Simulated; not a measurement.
# GaN (F-43m): modes against biaxial strain in the (111) plane

Aim: how do the optical modes of GaN (F-43m) shift and split under this strain?

Calculated with an electronic-structure code; DFT PBE, scalar-relativistic, plane waves, PAW; PAW set soft_1.

## 1. The starting structure

The structure is cubic, space group F-43m (No. 216). Conventional cell: a = 4.507 Å, b = 4.507 Å, c = 4.507 Å, α = 90.00°, β = 90.00°, γ = 90.00°. Nearest to N lie 4 Ga at 1.95 Å. Ga has 4 N at 1.95 Å nearest. Farther neighbours and most contacts between anions are not listed.

Structure file:

```cif
data_structure
_symmetry_space_group_name_H-M 'P 1'
_symmetry_Int_Tables_number 1
_cell_length_a 3.1869
_cell_length_b 3.1869
_cell_length_c 3.1869
_cell_angle_alpha 60.000
_cell_angle_beta 60.000
_cell_angle_gamma 60.000
_cell_volume 22.89
loop_
_atom_site_label
_atom_site_type_symbol
_atom_site_fract_x
_atom_site_fract_y
_atom_site_fract_z
_atom_site_occupancy
N1 N 0.25000 0.25000 0.25000 1
Ga2 Ga 0.00000 0.00000 0.00000 1
```

## 2. Bringing the structure to rest

Harmonic phonons are second derivatives at a point where the forces vanish, and they are wanted at zero stress, so atoms and cell are relaxed first.

File input.yaml:

```yaml
crystal:
  lattice:
    - [0.0, 2.2535006075, 2.2535006075]
    - [2.2535006075, 0.0, 2.2535006075]
    - [2.2535006075, 2.2535006075, 0.0]
  atoms:
    - { symbol: "N", position: [0.25, 0.25, 0.25] }
    - { symbol: Ga, position: [0.0, 0.0, 0.0] }
kpoints:
  mp_grid: { grid: [10, 10, 10] }
hamiltonian:
  xc: pbe
  pseudopotentials: { kind: paw, paw: { folder: soft_1 } }
scf:
  occupations: { method: gaussian, width: 0.02 }
output:
  forces: true
  stress: true
  eigenvalues: true
relax:
  adjacent_minimum: "off"
  f_tol: 0.005
  max_steps: 80
  cell: { stress_tol: 0.05 }
```

On the command line:

```sh
> dft run input.yaml --threads 4 --pin off --max-ram 10240MiB --backend cpu --events-out ev --progress --plain --runs-dir out
```

Numbers of over 12 decimals in the logs are rounded to 6 here.

The program printed:

```text
Engine: dft, aarch64-unknown-linux-gnu
Pseudopotentials: kind: paw
Pseudopotential: N, paw, valence charge 5, recommended cutoff 420 eV (normal), soft_1/N.paw
Pseudopotential: Ga, paw, valence charge 13, recommended cutoff 420 eV (normal), soft_1/Ga.paw
Functional definition: PBE
  parameter kappa = 0.804
  parameter beta = 0.066725
  exchange = pbe_x(kappa = kappa, mu = beta*pi^2/3)
  correlation = pbe_c(beta = beta)
Crystal: 2 atoms, lattice volume = 22.888 Å³
Basis set: ecut = 420 eV, 459 PW (Γ), exchange–correlation on 48×48×48 points (8 copies of the dense FFT grid, shifted against one another)
Bands: 13, of which v1, the nominal top of the filled ones, is band 9 counted from 1 (8 counted from 0)
Symmetry: 24 space group operations
Space group: F-43m (ITA 216), of the structure as read, at distance tolerance 2.8e-5 Å
k-points: 47 of 1000 (time reversal used)
Non-local potential: N, projectors of the file, l = 0: 2, l = 1: 2, l = 2: 1
Non-local potential: Ga, projectors of the file, l = 0: 2, l = 1: 2, l = 2: 3, l = 3: 1
PAW form: soft (Blöchl's): semilocal exchange-correlation on the pseudo side does not see the compensation charge
PAW one-centre angular grid: N, 110 points (default); XC on 64 Gauss nodes
PAW one-centre angular grid: Ga, 590 points (default); XC on 64 Gauss nodes
Initial density: superposition of atomic densities (chi_scale 0.1, normalization cell, long waves kept (reshape's long-wave potential 0.00 eV rms))
Initial wavefunctions: pseudopotential atomic-orbital guess
Functional: x = pbe(κ = 0.804, μ = 0.219515), c = pbe(β = 0.066725)
SCF iter   1: F=—  HF=-4168.581873 eV  |F-HF|=—  |Δ(HF+E_count)|=         —  Δρ=1.12e-1  dr2=2.52e0  ethr=3.10e-3  ⟨swp⟩=4.7  Hψ=3128  notcnv=0
preconditioner: auto → none  [insulator: Δε(μ)=2.563 eV  Ē_g=19.105 eV  σ=0.020 eV  W_gap=1.00  n_scr=8 (ndim 8)  ℏωp=32.9 eV  f_vac=0.000  D(μ)=0.00/eV (n_scr^D=0)  ε∞_Penn≈4.0]
SCF iter   2: F=—  HF=-4167.982817 eV  |F-HF|=—  |Δ(HF+E_count)|=   5.99e-1  Δρ=4.32e-2  dr2=3.63e-1  ethr=3.10e-3  ⟨swp⟩=2.7  Hψ=1515  notcnv=0
SCF iter   3: F=—  HF=-4167.910080 eV  |F-HF|=—  |Δ(HF+E_count)|=   7.27e-2  Δρ=1.18e-2  dr2=1.32e-2  ethr=2.01e-3  ⟨swp⟩=2.6  Hψ=1083  notcnv=0
SCF iter   4: F=—  HF=-4167.903155 eV  |F-HF|=—  |Δ(HF+E_count)|=   6.93e-3  Δρ=2.12e-3  dr2=5.16e-4  ethr=7.31e-5  ⟨swp⟩=2.0  Hψ=1297  notcnv=0
SCF iter   5: F=—  HF=-4167.902996 eV  |F-HF|=—  |Δ(HF+E_count)|=   1.59e-4  Δρ=3.58e-4  dr2=1.27e-5  ethr=2.86e-6  ⟨swp⟩=2.0  Hψ=1216  notcnv=0
SCF iter   6: F=—  HF=-4167.903009 eV  |F-HF|=—  |Δ(HF+E_count)|=   1.27e-5  Δρ=2.39e-5  dr2=7.54e-8  ethr=5.56e-10  ⟨swp⟩=4.3  Hψ=3480  notcnv=0
SCF iter   7: F=-4167.903009 eV  HF=-4167.903009 eV  |F-HF|=3.56e-10  |Δ(HF+E_count)|=   1.09e-7  Δρ=1.79e-6  dr2=5.92e-10  ethr=4.19e-10  ⟨swp⟩=2.1  Hψ=2237  notcnv=0
SCF 1 converged in 7 iterations: F = -4167.903009 eV  dr2 = 5.92e-10
  greatest PAW one-centre occupation: 0.995 electrons in one spin orbital (limit 2), on the Ga atom at site 1 (counted from 0), in its partial waves of l = 2
relax step   1: F+E_penalty+E_count = -4167.90300878 eV  Δ(F+E_penalty+E_count) = +0.000e0 eV  max|allowed force component| = 3.701e-17 eV/Å  Δτ_max = 0.0000 Å  P = +5.058 GPa  Ω = 22.888 Å³  (7 SCF iters, dr2 threshold 1.00e-7 eV, accepted)
Crystal: 2 atoms, lattice volume = 23.255 Å³
Initial density: handed on by an earlier stage of this run
Initial wavefunctions: those handed on with the density
iter 1 solved again at ethr=1.32e-5 eV; its pass at ethr=3.10e-3 eV (dr2=2.37e-3 eV) is discarded
SCF iter   1: F=—  HF=-4167.911024 eV  |F-HF|=—  |Δ(HF+E_count)|=         —  Δρ=3.10e-3  dr2=2.41e-3  ethr=1.32e-5  ⟨swp⟩=2.0  Hψ=3781  notcnv=0
preconditioner: auto → none  [insulator: Δε(μ)=1.594 eV  Ē_g=18.625 eV  σ=0.020 eV  W_gap=1.00  n_scr=8 (ndim 8)  ℏωp=32.7 eV  f_vac=0.003  D(μ)=0.00/eV (n_scr^D=0)  ε∞_Penn≈4.1]
SCF iter   2: F=—  HF=-4167.910482 eV  |F-HF|=—  |Δ(HF+E_count)|=   5.42e-4  Δρ=1.08e-3  dr2=3.42e-4  ethr=1.32e-5  ⟨swp⟩=2.7  Hψ=1038  notcnv=0
SCF iter   3: F=—  HF=-4167.910423 eV  |F-HF|=—  |Δ(HF+E_count)|=   5.87e-5  Δρ=3.12e-4  dr2=1.13e-5  ethr=1.90e-6  ⟨swp⟩=2.8  Hψ=996  notcnv=0
SCF iter   4: F=—  HF=-4167.910418 eV  |F-HF|=—  |Δ(HF+E_count)|=   4.87e-6  Δρ=9.51e-5  dr2=9.59e-7  ethr=6.29e-8  ⟨swp⟩=2.1  Hψ=945  notcnv=0
iter 5 did not close the SCF: its close was put off for the readings that it lacked (scf_convergence_deferred on its scf_iter line)
SCF iter   5: F=-4167.910419 eV  HF=-4167.910419 eV  |F-HF|=3.09e-9  |Δ(HF+E_count)|=   7.52e-7  Δρ=7.45e-6  dr2=8.28e-9  ethr=5.33e-9  ⟨swp⟩=2.2  Hψ=817  notcnv=0
SCF iter   6: F=-4167.910419 eV  HF=-4167.910419 eV  |F-HF|=2.36e-10  |Δ(HF+E_count)|=   9.48e-9  Δρ=1.09e-6  dr2=1.43e-10  ethr=4.60e-11  ⟨swp⟩=1.1  Hψ=1842  notcnv=0
SCF 2 converged in 6 iterations: F = -4167.910419 eV  dr2 = 1.43e-10
relax step   2: F+E_penalty+E_count = -4167.91041904 eV  Δ(F+E_penalty+E_count) = -7.410e-3 eV  max|allowed force component| = 9.830e-18 eV/Å  Δτ_max = 0.0000 Å  P = +2.031 GPa  Ω = 23.255 Å³  energy of the carried Pulay correction = -6.753e-4 eV  (6 SCF iters, dr2 threshold 2.00e-7 eV, accepted)
Crystal: 2 atoms, lattice volume = 23.509 Å³
iter 1 solved again at ethr=5.92e-6 eV; its pass at ethr=3.10e-3 eV (dr2=1.07e-3 eV) is discarded
SCF iter   1: F=—  HF=-4167.911890 eV  |F-HF|=—  |Δ(HF+E_count)|=         —  Δρ=2.07e-3  dr2=1.09e-3  ethr=5.92e-6  ⟨swp⟩=2.0  Hψ=3779  notcnv=0
preconditioner: auto → none  [insulator: Δε(μ)=1.532 eV  Ē_g=18.547 eV  σ=0.020 eV  W_gap=1.00  n_scr=8 (ndim 8)  ℏωp=32.5 eV  f_vac=0.003  D(μ)=0.00/eV (n_scr^D=0)  ε∞_Penn≈4.1]
SCF iter   2: F=—  HF=-4167.911647 eV  |F-HF|=—  |Δ(HF+E_count)|=   2.44e-4  Δρ=7.26e-4  dr2=1.56e-4  ethr=5.92e-6  ⟨swp⟩=2.0  Hψ=897  notcnv=0
SCF iter   3: F=—  HF=-4167.911622 eV  |F-HF|=—  |Δ(HF+E_count)|=   2.47e-5  Δρ=2.05e-4  dr2=4.91e-6  ethr=8.67e-7  ⟨swp⟩=2.8  Hψ=999  notcnv=0
SCF iter   4: F=—  HF=-4167.911619 eV  |F-HF|=—  |Δ(HF+E_count)|=   3.18e-6  Δρ=6.32e-5  dr2=4.30e-7  ethr=2.73e-8  ⟨swp⟩=2.1  Hψ=957  notcnv=0
iter 5 did not close the SCF: its close was put off for the readings that it lacked (scf_convergence_deferred on its scf_iter line)
SCF iter   5: F=-4167.911619 eV  HF=-4167.911619 eV  |F-HF|=3.09e-9  |Δ(HF+E_count)|=   3.62e-7  Δρ=4.94e-6  dr2=3.96e-9  ethr=2.39e-9  ⟨swp⟩=2.6  Hψ=983  notcnv=0
SCF iter   6: F=-4167.911619 eV  HF=-4167.911619 eV  |F-HF|=1.46e-10  |Δ(HF+E_count)|=   5.30e-9  Δρ=7.33e-7  dr2=7.00e-11  ethr=2.20e-11  ⟨swp⟩=1.1  Hψ=1833  notcnv=0
SCF 3 converged in 6 iterations: F = -4167.911619 eV  dr2 = 7.00e-11
relax step   3: F+E_penalty+E_count = -4167.91161899 eV  Δ(F+E_penalty+E_count) = -1.200e-3 eV  max|allowed force component| = 9.252e-18 eV/Å  Δτ_max = 0.0000 Å  P = +0.086 GPa  Ω = 23.509 Å³  energy of the carried Pulay correction = -1.134e-3 eV  (6 SCF iters, dr2 threshold 2.00e-7 eV, accepted)
[...]
relax step   4: F+E_penalty+E_count = -4167.91160174 eV  Δ(F+E_penalty+E_count) = +1.725e-5 eV  max|allowed force component| = 2.371e-17 eV/Å  Δτ_max = 0.0000 Å  P = +0.002 GPa  Ω = 23.520 Å³  energy of the carried Pulay correction = -1.155e-3 eV  (6 SCF iters, dr2 threshold 1.83e-8 eV, accepted)
[...]
relax step   5: F+E_penalty+E_count = -4167.91294787 eV  Δ(F+E_penalty+E_count) = -1.346e-3 eV  max|allowed force component| = 3.585e-17 eV/Å  Δτ_max = 0.0000 Å  P = +0.081 GPa  Ω = 23.520 Å³  stress off target by 8.12e-2 GPa  SCF on the basis re-selected at this cell (its energy is not comparable with the rows above)  (6 SCF iters)
[...]
relax step   6: F+E_penalty+E_count = -4167.91293119 eV  Δ(F+E_penalty+E_count) = +1.668e-5 eV  max|allowed force component| = 2.602e-17 eV/Å  Δτ_max = 0.0000 Å  P = +0.001 GPa  Ω = 23.531 Å³  energy of the carried Pulay correction = -1.948e-5 eV  (6 SCF iters, dr2 threshold 1.65e-8 eV, accepted)
iter 1 solved again at ethr=2.83e-8 eV; its pass at ethr=3.10e-3 eV (dr2=5.09e-6 eV) is discarded
SCF iter   1: F=—  HF=-4167.912929 eV  |F-HF|=—  |Δ(HF+E_count)|=         —  Δρ=2.13e-7  dr2=2.91e-12  ethr=2.83e-8  ⟨swp⟩=3.2  Hψ=4973  notcnv=0
eigensolver tolerance schedule: the retry pair's looser diagonalisation over-reported the residual by 1753136.21 of it (diagonalisation noise at an unbounded share of the residual, at the tolerance the schedule requests for it); recorded, not acted on — ethr = c·dr2/N_el stays at c = 1.0e-1
SCF iter   2: F=—  HF=-4167.912931 eV  |F-HF|=—  |Δ(HF+E_count)|=   2.08e-6  Δρ=1.17e-7  dr2=1.25e-12  ethr=1.00e-12  ⟨swp⟩=2.4  Hψ=1095  notcnv=0
iter 3 did not close the SCF: its close was put off for the readings that it lacked (scf_convergence_deferred on its scf_iter line)
SCF iter   3: F=-4167.912931 eV  HF=-4167.912931 eV  |F-HF|=1.82e-12  |Δ(HF+E_count)|=  9.09e-13  Δρ=7.47e-8  dr2=4.16e-13  ethr=1.00e-12  ⟨swp⟩=1.0  Hψ=611  notcnv=0
iter 4 did not close the SCF: its close was put off for the readings that it lacked (scf_convergence_deferred on its scf_iter line)
SCF iter   4: F=-4167.912931 eV  HF=-4167.912931 eV  |F-HF|=0.00e0  |Δ(HF+E_count)|=    0.00e0  Δρ=5.28e-8  dr2=2.04e-13  ethr=1.00e-12  ⟨swp⟩=1.0  Hψ=611  notcnv=0
iter 5 did not close the SCF: its close was put off for the readings that it lacked (scf_convergence_deferred on its scf_iter line)
SCF iter   5: F=-4167.912931 eV  HF=-4167.912931 eV  |F-HF|=9.09e-13  |Δ(HF+E_count)|=    0.00e0  Δρ=2.95e-9  dr2=7.01e-16  ethr=1.00e-12  ⟨swp⟩=1.0  Hψ=611  notcnv=0
iter 6 did not close the SCF: its close was put off for the readings that it lacked (scf_convergence_deferred on its scf_iter line)
SCF iter   6: F=-4167.912931 eV  HF=-4167.912931 eV  |F-HF|=0.00e0  |Δ(HF+E_count)|=  9.09e-13  Δρ=7.39e-10  dr2=4.55e-17  ethr=1.00e-12  ⟨swp⟩=1.0  Hψ=611  notcnv=0
SCF iter   7: F=-4167.912931 eV  HF=-4167.912931 eV  |F-HF|=1.82e-12  |Δ(HF+E_count)|=  9.09e-13  Δρ=2.31e-10  dr2=2.60e-18  ethr=1.00e-12  ⟨swp⟩=1.9  Hψ=1607  notcnv=0
SCF 7 converged in 7 iterations: F = -4167.912931 eV  dr2 = 2.60e-18
relax step   7: F+E_penalty+E_count = -4167.91293119 eV  Δ(F+E_penalty+E_count) = +0.000e0 eV  max|allowed force component| = 2.544e-17 eV/Å  Δτ_max = 0.0000 Å  P = +0.002 GPa  Ω = 23.531 Å³  stress off target by 1.65e-3 GPa  SCF on the basis re-selected at this cell (its energy is not comparable with the rows above)  (7 SCF iters)
basis re-selected at this cell: Δ(F+E_penalty+E_count) = +0.000e0 eV, ΔP = +0.001 GPa vs the last step (what re-selecting the basis moved, of the pressure what is left beyond the Pulay correction that the steps carried, after the strain that the cell walked since its last selection, with what the two solves' SCF thresholds leave and, on support functions, any second-order correction that the steps lacked; it is no me [...]
SCF converged after 7 iterations
Free energy (F): -4167.912931 eV
Harris-Foulkes:  -4167.912931 eV  (|F-HF|=1.82e-12)
Internal energy: -4167.912931 eV  (E = F + TS)
E sigma→0 (E₀):  -4167.912931 eV
Fermi energy:    9.994623 eV
--- Per-component energies (eV) ---
  E_band       = -12.469366
  E_kinetic    = 239.705570
  E_local      = -1436.117811  (includes V_loc(G=0)·N_el)
  E_nonlocal   = -54.832816
  E_hartree    = 902.513705
  E_xc         = -121.961588
  E_vxc        = -130.459244  (∫ρ·V_xc dr)
  E_paw        = -2124.382431  (= ΣΔE_a)
  E_vpaw       = -435.793220  (= ΣTr[D̂ρ^β])
  E_aug_tail   = 0.000745  (compensation charges beyond the density's cutoff)
  E_ewald      = -1572.838305
  E_smearing   = -0.000000  (= −TS)
  E_closure    = 0.000000  (closes the sum)
  Σ components = -4167.912931   (vs F -4167.912931, Δ=0.00e0)
--- Forces (eV/Å), atoms counted from 1 ---
  atom   1  N      0.00000000     0.00000000     0.00000000
  atom   2  Ga     0.00000000     0.00000000     0.00000000
  max |Σ_I F_I| component: 1.83e-16 eV/Å
--- Stress (GPa, compression-positive) ---
        0.001648       0.000000       0.000000
        0.000000       0.001648       0.000000
        0.000000       0.000000       0.001648
  P = ⅓ Tr σ = 0.0016 GPa (0.016 kbar)
--- Band table (eV; the first three rows and the last of 47) ---
  k-point 0: bands = [... 5 lower, -3.9484, 9.2238, 9.2238, 9.2238, 10.7651, 19.3677, 19.3677, 19.3677]
  k-point 1: bands = [... 5 lower, -3.9496, 8.1122, 9.1210, 9.1210, 11.6460, 18.8681, 19.5254, 19.5254]
  k-point 2: bands = [... 5 lower, -3.9483, 6.3396, 8.8681, 8.8681, 12.7184, 18.0927, 19.7819, 19.7819]
  k-point 46: bands = [... 5 lower, -2.0163, 3.5807, 5.7546, 5.7974, 15.0002, 17.1622, 19.7248, 20.2871]
--- Relaxed structure (5 steps of the walk, 5 accepted, 2 SCFs on fresh bases) ---
  F+E_penalty+E_count = -4167.91293119 eV   max|allowed force component| = 2.544e-17 eV/Å   (the final SCF, on the basis selected at the relaxed cell)
  cell:  # Å, volume = 23.5309 Å³
    - [0, 2.274414, 2.274414]
    - [2.274414, 0, 2.274414]
    - [2.274414, 2.274414, 0]
  atoms:
    - { symbol: N, position: [0.250000, 0.250000, 0.250000] }
    - { symbol: Ga, position: [0, 0, 0] }
```

Wall time 3.2 s (4 threads of Arm Neoverse V2, shared host); peak memory 0.32 GiB.

Step by step:

```
step  energy less that of the first step (eV)  largest force component (eV/Å)  pressure (GPa)  volume (Å³)
   1                                   0.0000                          0.0000            5.06        22.89
   2                                  -0.0074                          0.0000            2.03        23.26
   3                                  -0.0086                          0.0000            0.09        23.51
   4                                  -0.0086                          0.0000            0.00        23.52
  5*                                  -0.0099                          0.0000            0.08        23.52
   6                                  -0.0099                          0.0000            0.00        23.53
  7*                                  -0.0099                          0.0000            0.00        23.53
```

Relaxation steps marked * repeat the geometry before them on a plane-wave basis chosen anew for their cell, so energy and pressure can jump there.

Forces are held to the 24 operations that the run works with; a distortion that breaks them can't arise in this run.

| conventional cell, symmetrised | before | after | change |
| --- | --- | --- | --- |
| a (Å) | 4.507 | 4.549 | +0.9 % |
| b (Å) | 4.507 | 4.549 | +0.9 % |
| c (Å) | 4.507 | 4.549 | +0.9 % |
| volume (Å³/atom) | 11.44 | 11.77 | +2.8 % |

Final coordinates:

```cif
data_structure
_symmetry_space_group_name_H-M 'P 1'
_symmetry_Int_Tables_number 1
_cell_length_a 3.2165
_cell_length_b 3.2165
_cell_length_c 3.2165
_cell_angle_alpha 60.000
_cell_angle_beta 60.000
_cell_angle_gamma 60.000
_cell_volume 23.53
loop_
_atom_site_label
_atom_site_type_symbol
_atom_site_fract_x
_atom_site_fract_y
_atom_site_fract_z
_atom_site_occupancy
N1 N 0.25000 0.25000 0.25000 1
Ga2 Ga 0.00000 0.00000 0.00000 1
```

This step gave:

```
pressure          : 0.001648 GPa
gap on the k-mesh : 1.541 eV
volume per atom   : 11.77 Å³
```

In this step the volume went from 11.44 to 11.77 Å³/atom.

## 3. Tight relaxation

A first tight relaxation and response on 12×12×12 k points, not shown, drew a warning on the mesh, so the tight relaxation is repeated on 16×16×16 points.

input.yaml, the sections that differ from step 2:

```yaml
crystal:
  lattice:
    - [0.0, 2.27441411, 2.27441411]
    - [2.27441411, 0.0, 2.27441411]
    - [2.27441411, 2.27441411, 0.0]
  atoms:
    - { symbol: "N", position: [0.25, 0.25, 0.25] }
    - { symbol: Ga, position: [0.0, 0.0, 0.0] }
kpoints:
  mp_grid: { grid: [16, 16, 16] }
scf:
  occupations: { method: fixed }
relax:
  adjacent_minimum: "off"
  f_tol: 0.001
  max_steps: 60
  cell: { stress_tol: 0.01 }
# hamiltonian, output: as in step 2
```

The program printed:

```text
[...]
Crystal: 2 atoms, lattice volume = 23.531 Å³
Basis set: ecut = 420 eV, 459 PW (Γ), exchange–correlation on 48×48×48 points (8 copies of the dense FFT grid, shifted against one another)
Bands: 13, of which v1, the nominal top of the filled ones, is band 9 counted from 1 (8 counted from 0)
Symmetry: 24 space group operations
[...]
k-points: 145 of 4096 (time reversal used)
[...]
k-point 144: bands = [... 5 lower, -1.9924, 3.6336, 5.6539, 5.7229, 15.3887, 17.3337, 19.2756, 20.2192]
--- Relaxed structure (1 steps of the walk, 1 accepted, 1 SCFs on fresh bases) ---
[...]
cell:  # Å, volume = 23.5309 Å³
    - [0.0, 2.27441411, 2.27441411]
    - [2.27441411, 0.0, 2.27441411]
    - [2.27441411, 2.27441411, 0.0]
  atoms:
    - { symbol: N, position: [0.25, 0.25, 0.25] }
    - { symbol: Ga, position: [0.0, 0.0, 0.0] }
[key lines of the parts left out:]
SCF converged after 6 iterations
Free energy (F): -4167.913027 eV
Fermi energy:    9.223664 eV
P = ⅓ Tr σ = 0.0061 GPa (0.061 kbar)
```

The job ended after 2.5 s (4 threads; peak memory 0.37 GiB).

Little changed from the start: no atom moved by 0.005 Å and no cell edge by 0.1 %.

Numbers from this step:

```yaml
pressure: 0.006137 GPa
```

The forces vanish by symmetry and the pressure is 0.006 GPa, within the tolerances set. The cell now holds 11.77 Å³/atom.

(Continued in part 2 of 3.)

[Logs are printed without paths, hosts, clocks, repeated set-up lines and the standing remarks that a program may print on its own settings, such as how far it seeks lower states.]

[Hosts, paths, dates, database ids (printed as entryN), source tags and the programs' standing remarks are cut or masked in the printed files.]
